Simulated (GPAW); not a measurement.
## Cost against accuracy in the optics of KNbF3 (model structure)

Settings are changed, step by step, from a base run on KNbF3 (model structure). The cell was made here by substitution or stacking, whether or not such a phase is known. It was built so: All Na replaced by K and V replaced by Nb in the Pm-3m structure of NaVF3. The cell given below was relaxed beforehand with the unnamed code.

Method: DFT, PBE, plane-wave PAW (GPAW data sets), scalar-relativistic, RPA, optical limit, in GPAW 26.7.0.

### Step 1. Starting point

The structure is cubic, space group Pm-3m (No. 221). Conventional cell: a = 4.338 Å, b = 4.338 Å, c = 4.338 Å, α = 90.00°, β = 90.00°, γ = 90.00°. Nearest to Nb lie 6 F at 2.17 Å. Nearest to K lie 12 F at 3.07 Å. Nearest to F lie 2 Nb at 2.17 Å and 4 K at 3.07 Å. All Na replaced by K and V replaced by Nb in the Pm-3m structure of NaVF3. Farther neighbours and most contacts between anions are not listed.

As a file:

```
Nb K F
1.0
     4.33807    0.00000    0.00000
     0.00000    4.33807    0.00000
     0.00000    0.00000    4.33807
Nb K F
1 1 3
Direct
  0.50000 0.50000 0.50000
  0.00000 0.00000 0.00000
  0.50000 0.50000 0.00000
  0.50000 0.00000 0.50000
  0.00000 0.50000 0.50000
```

### Step 2. Bands for the response

At the fixed density, many empty bands are solved on the mesh of the response, since the spectrum sums over them.

This step: DFT, PBE, plane-wave PAW (GPAW data sets), scalar-relativistic, bands at fixed density (GPAW 26.7.0).

File nscf.py:

```python
from ase.dft.bandgap import bandgap
from gpaw import GPAW, FermiDirac

calc = GPAW('gs.gpw').fixed_density(kpts={'size': (8, 8, 8), 'gamma': True}, nbands=47, convergence={'bands': 41},
                                    occupations=FermiDirac(0.05), txt='nscf.txt')
print('gap (eV)', bandgap(calc, output=None)[0])
print('direct gap (eV)', bandgap(calc, direct=True, output=None)[0])
calc.write('full.gpw', mode='all')
```

Run with:

```
> OMP_NUM_THREADS=1 python nscf.py
```

Output:

```text
Diagonalizing LCAO Hamiltonian
Converting LCAO to pw mode
convergence criteria:
- Maximum integral of absolute [eigenst]ate change: 4e-08 eV^2 / valence electron
maximum number of iterations: 150

SCF iterations
|iter     |      energy | eigst |  dens |
|iter:   1||             | +2.87 |       |
|iter:   2||             | +1.70 |       |
|iter:   3||             | +0.79 |       |
[...]
|iter:  10||             | -6.14 |       |
|iter:  11||             | -6.99 |       |
|iter:  12||             | -7.67c|       |
SCF steps: 12
  __  _  _
 | _ |_)|_||  |
 |__||  | ||/\| - 26.7.0

Versions:
  Python: 3.12.14
  ASE:    3.29.0
  Numpy:  2.5.5
  Scipy:  1.18.1
  Libxc:  7.0.0

Input parameters:
  mode=PW(ecut=500.0),
  convergence={'bands': 41},
  gpts=array([24, 24, 24]),
  kpts=MonkhorstPack(size=(8, 8, 8), gamma=True),
  maxiter=150,
  nbands=47,
  occupations=Occupations(name='fermi-dirac', width=0.05, fixmagmom=False),
  parallel={},
  xc=XC(name='PBE')

--- standard output ---
gap (eV) 0.0
direct gap (eV) 0.0
```

It took 56 s on 1 thread of Arm Neoverse V2, shared host; peak memory 0.24 GiB.

### Step 3. Dielectric function, RPA

Local fields let the induced charge screen the field inside the cell, which as a rule lowers ε, most along directions where the density is uneven.

This step: DFT, PBE, plane-wave PAW (GPAW data sets), scalar-relativistic, RPA, optical limit (GPAW 26.7.0).

File df.py:

```python
from gpaw.response.df import DielectricFunction

df = DielectricFunction('full.gpw', frequencies={'type': 'nonlinear', 'domega0': 0.03, 'omega2': 8},
                        ecut=50,
                        eta=0.2,
                        nbands=41,
                        rate=0.05,
                        txt='df.txt')
for direction in ['x']:
    df.get_dielectric_function(xc='RPA', direction=direction, filename=f'df_{direction}.csv')
```

Run with:

```
> OMP_NUM_THREADS=1 python df.py
```

Output:

```text
Using integrator: PointIntegrator
NonLinearFrequencyDescriptor(from 0.000 to 72.254 eV, 509 points)
Nonperiodic BCs:  [False False False]
Using integrator: PointIntegrator
NonLinearFrequencyDescriptor(from 0.000 to 72.254 eV, 509 points)
Nonperiodic BCs:  [False False False]
Using integrator: PointIntegrator

Calculating chi0 body with:
    Ground state adapter containing:
    Number of spins: 1
    Number of kpoints: 512
    Number of irreducible kpoints: 35
    Number of completely occupied states: 20
    Number of partially occupied states: 24

[...]
Integral kind: spectral function wings

Calculating drude chi0 with:
    Number of frequency points:509
    Plasma frequency decay rate: 0.05 eV

    Ground state adapter containing:
    Number of spins: 1
    Number of kpoints: 512
    Number of irreducible kpoints: 35
    Number of completely occupied states: 20
    Number of partially occupied states: 24

Symmetries of q_c:
    Direct symmetries (Uq -> q): 48
    Indirect symmetries (TUq -> q): 0
In total 48 allowed symmetries.

35 groups of equivalent kpoints. 93.1640625% reduction.

Integral kind: intraband
Plasma frequency:
[[3.88+0.j 0.  -0.j 0.  +0.j]
 [0.  -0.j 3.88+0.j 0.  +0.j]
 [0.  +0.j 0.  +0.j 3.88+0.j]]
```

Wall time 14 s (1 thread); peak memory 0.44 GiB.

Read-outs, printed or worked out from the files:

```
centre of weight of the strongest loss peak in the window : 2.692 eV
```

Sum at mesh points, not converged in k. Im ε, E ∥ x against photon energy; read off at these points:

photon energy (eV), Im ε, E ∥ x and a bar:
```
     0.50       15.9 ##############################
     1.00        2.3 ####
     1.50        1.0 ##
     2.00        0.4 #
     2.50        0.2 
     3.00        0.2 
     3.50        0.2 
     4.00        0.3 
     4.50        0.4 
     5.00        0.9 ##
     5.37        1.2 ##
     5.50        1.2 ##
     6.00        0.6 #
     6.50        0.3 
     7.00        0.3 
     7.50        0.6 #
     7.91        1.4 ##
     8.00        1.3 ##
     8.50        1.2 ##
     9.00        1.8 ###
     9.50        2.2 ####
    10.00        2.7 #####
    10.24        2.9 #####
    10.50        2.3 ####
    11.00        1.5 ###
    11.50        1.8 ###
    12.00        1.2 ##
    12.50        1.0 ##
    13.00        0.9 #
    13.50        0.8 #
    14.00        0.8 #
    14.50        0.8 #
    15.00        0.9 #
    15.50        0.7 #
```

### Step 4. Tetrahedron sum

Tetrahedron integration interpolates energies linearly between mesh points.

df.py: that of step 3 with these lines changed.

```diff
@@ -6,2 +6,3 @@
                         nbands=41,
+                        integrationmode='tetrahedron integration',
                         rate=0.05,
```

Run with:

```
> OMP_NUM_THREADS=1 python df.py
```

Output:

```text
Using integrator: TetrahedronIntegrator
NonLinearFrequencyDescriptor(from 0.000 to 72.254 eV, 509 points)
Nonperiodic BCs:  [False False False]
Using integrator: TetrahedronIntegrator
NonLinearFrequencyDescriptor(from 0.000 to 72.254 eV, 509 points)
Nonperiodic BCs:  [False False False]
Using integrator: TetrahedronIntegrator

Calculating chi0 body with:
    Ground state adapter containing:
    Number of spins: 1
    Number of kpoints: 512
    Number of irreducible kpoints: 35
    Number of completely occupied states: 20
    Number of partially occupied states: 24

[...]
In total 48 allowed symmetries.

35 groups of equivalent kpoints. 93.1640625% reduction.

Calculating drude chi0 with:
    Number of frequency points:509
    Plasma frequency decay rate: 0.05 eV

    Ground state adapter containing:
    Number of spins: 1
    Number of kpoints: 512
    Number of irreducible kpoints: 35
    Number of completely occupied states: 20
    Number of partially occupied states: 24

Symmetries of q_c:
    Direct symmetries (Uq -> q): 48
    Indirect symmetries (TUq -> q): 0
In total 48 allowed symmetries.

35 groups of equivalent kpoints. 93.1640625% reduction.

Plasma frequency:
[[3.76+0.j 0.  +0.j 0.  +0.j]
 [0.  +0.j 3.76+0.j 0.  +0.j]
 [0.  +0.j 0.  +0.j 3.76+0.j]]
```

Elapsed: 16 s, on 1 thread; peak memory 0.45 GiB.

Read-outs, printed or worked out from the files:

```
centre of weight of the strongest loss peak in the window : 4.084 eV
```

The tetrahedron sum gives smoother curves; where it departs from the point sum, at least one of the two isn't converged on this mesh.

The runs together. The Im ε by photon energy; read off at these points:

```
photon energy (eV)  base run  tetrahedron sum
              0.50      15.9              102
              1.00      2.30             13.6
              1.50     0.965             4.26
              2.00     0.439             1.82
              2.50     0.229            0.947
              3.00     0.152            0.570
              3.50     0.181            0.447
              4.00     0.272            0.446
              4.50     0.365            0.521
              5.00     0.946             1.03
              5.37      1.22             1.29
              5.50      1.19             1.26
              6.00     0.558            0.592
              6.50     0.255            0.314
              7.00     0.307            0.336
              7.50     0.586            0.667
              7.91      1.39             1.37
              8.00      1.35             1.30
              8.50      1.15             1.16
              9.00      1.82             1.81
              9.50      2.17             2.09
             10.00      2.72             2.82
             10.24      2.92             2.68
             10.50      2.26             2.32
             11.00      1.48             1.69
             11.50      1.78             1.66
             12.00      1.18             1.26
             12.50      1.00             1.06
             13.00     0.914            0.893
             13.50     0.785            0.830
             14.00     0.843            0.878
             14.50     0.837            0.845
             15.00     0.853            0.843
             15.50     0.654            0.691
```

The centre of weight of the strongest loss peak goes from 2.69 to 4.08 eV, at about the same cost with the bands' step included (this step alone took 16 s, against 14 s).

### Step 5. Local-field cutoff, 20 eV

Local fields come from the short-wavelength part of the response; the cutoff sets how many plane waves describe it.

File df.py:

```python
from gpaw.response.df import DielectricFunction

df = DielectricFunction('full.gpw', frequencies={'type': 'nonlinear', 'domega0': 0.03, 'omega2': 8},
                        ecut=20,
                        eta=0.2,
                        nbands=41,
                        rate=0.05,
                        txt='df.txt')
for direction in ['x']:
    df.get_dielectric_function(xc='RPA', direction=direction, filename=f'df_{direction}.csv')
```

Run with:

```
> OMP_NUM_THREADS=1 python df.py
```

Output:

```text
Using integrator: PointIntegrator
NonLinearFrequencyDescriptor(from 0.000 to 72.254 eV, 509 points)
Nonperiodic BCs:  [False False False]
Using integrator: PointIntegrator
NonLinearFrequencyDescriptor(from 0.000 to 72.254 eV, 509 points)
Nonperiodic BCs:  [False False False]
Using integrator: PointIntegrator

Calculating chi0 body with:
    Ground state adapter containing:
    Number of spins: 1
    Number of kpoints: 512
    Number of irreducible kpoints: 35
    Number of completely occupied states: 20
    Number of partially occupied states: 24

[...]
Integral kind: spectral function wings

Calculating drude chi0 with:
    Number of frequency points:509
    Plasma frequency decay rate: 0.05 eV

    Ground state adapter containing:
    Number of spins: 1
    Number of kpoints: 512
    Number of irreducible kpoints: 35
    Number of completely occupied states: 20
    Number of partially occupied states: 24

Symmetries of q_c:
    Direct symmetries (Uq -> q): 48
    Indirect symmetries (TUq -> q): 0
In total 48 allowed symmetries.

35 groups of equivalent kpoints. 93.1640625% reduction.

Integral kind: intraband
Plasma frequency:
[[3.88+0.j 0.  -0.j 0.  +0.j]
 [0.  -0.j 3.88+0.j 0.  +0.j]
 [0.  +0.j 0.  +0.j 3.88+0.j]]
```

Elapsed: 12 s, on 1 thread; peak memory 0.28 GiB.

Read-outs, printed or worked out from the files:

| Item | Value |
| --- | --- |
| centre of weight of the strongest loss peak in the window | 2.654 eV |

The local-field cutoff is low, so local fields may not be converged.

The runs together. Table of Im ε by photon energy; read off at these points:

```
photon energy (eV)  base run  local-field cutoff, 20 eV
              0.50      15.9                       15.9
              1.00      2.30                       2.31
              1.50     0.965                      0.970
              2.00     0.439                      0.445
              2.50     0.229                      0.233
              3.00     0.152                      0.154
              3.50     0.181                      0.186
              4.00     0.272                      0.285
              4.50     0.365                      0.384
              5.00     0.946                       1.00
              5.37      1.22                       1.27
              5.50      1.19                       1.23
              6.00     0.558                      0.562
              6.50     0.255                      0.265
              7.00     0.307                      0.325
              7.50     0.586                      0.641
              7.91      1.39                       1.49
              8.00      1.35                       1.44
              8.50      1.15                       1.23
              9.00      1.82                       1.94
              9.50      2.17                       2.29
             10.00      2.72                       2.85
             10.24      2.92                       3.03
             10.50      2.26                       2.34
             11.00      1.48                       1.56
             11.50      1.78                       1.91
             12.00      1.18                       1.26
             12.50      1.00                       1.08
             13.00     0.914                      0.990
             13.50     0.785                      0.846
             14.00     0.843                      0.894
             14.50     0.837                      0.880
             15.00     0.853                      0.911
             15.50     0.654                      0.717
```

The centre of weight of the strongest loss peak goes from 2.69 to 2.65 eV, at about the same cost with the bands' step included (this step alone took 12 s, against 14 s).

(Part 1 of 2 ends here.)

[Machine, clock and banner lines and Python warnings are left out of the logs.]

[Logs are printed without paths, hosts, clocks, repeated set-up lines and the standing remarks that a program may print on its own settings, such as how far it seeks lower states.]

[Hosts, paths, dates, database ids (printed as entryN), source tags and the programs' standing remarks are cut or masked in the printed files.]
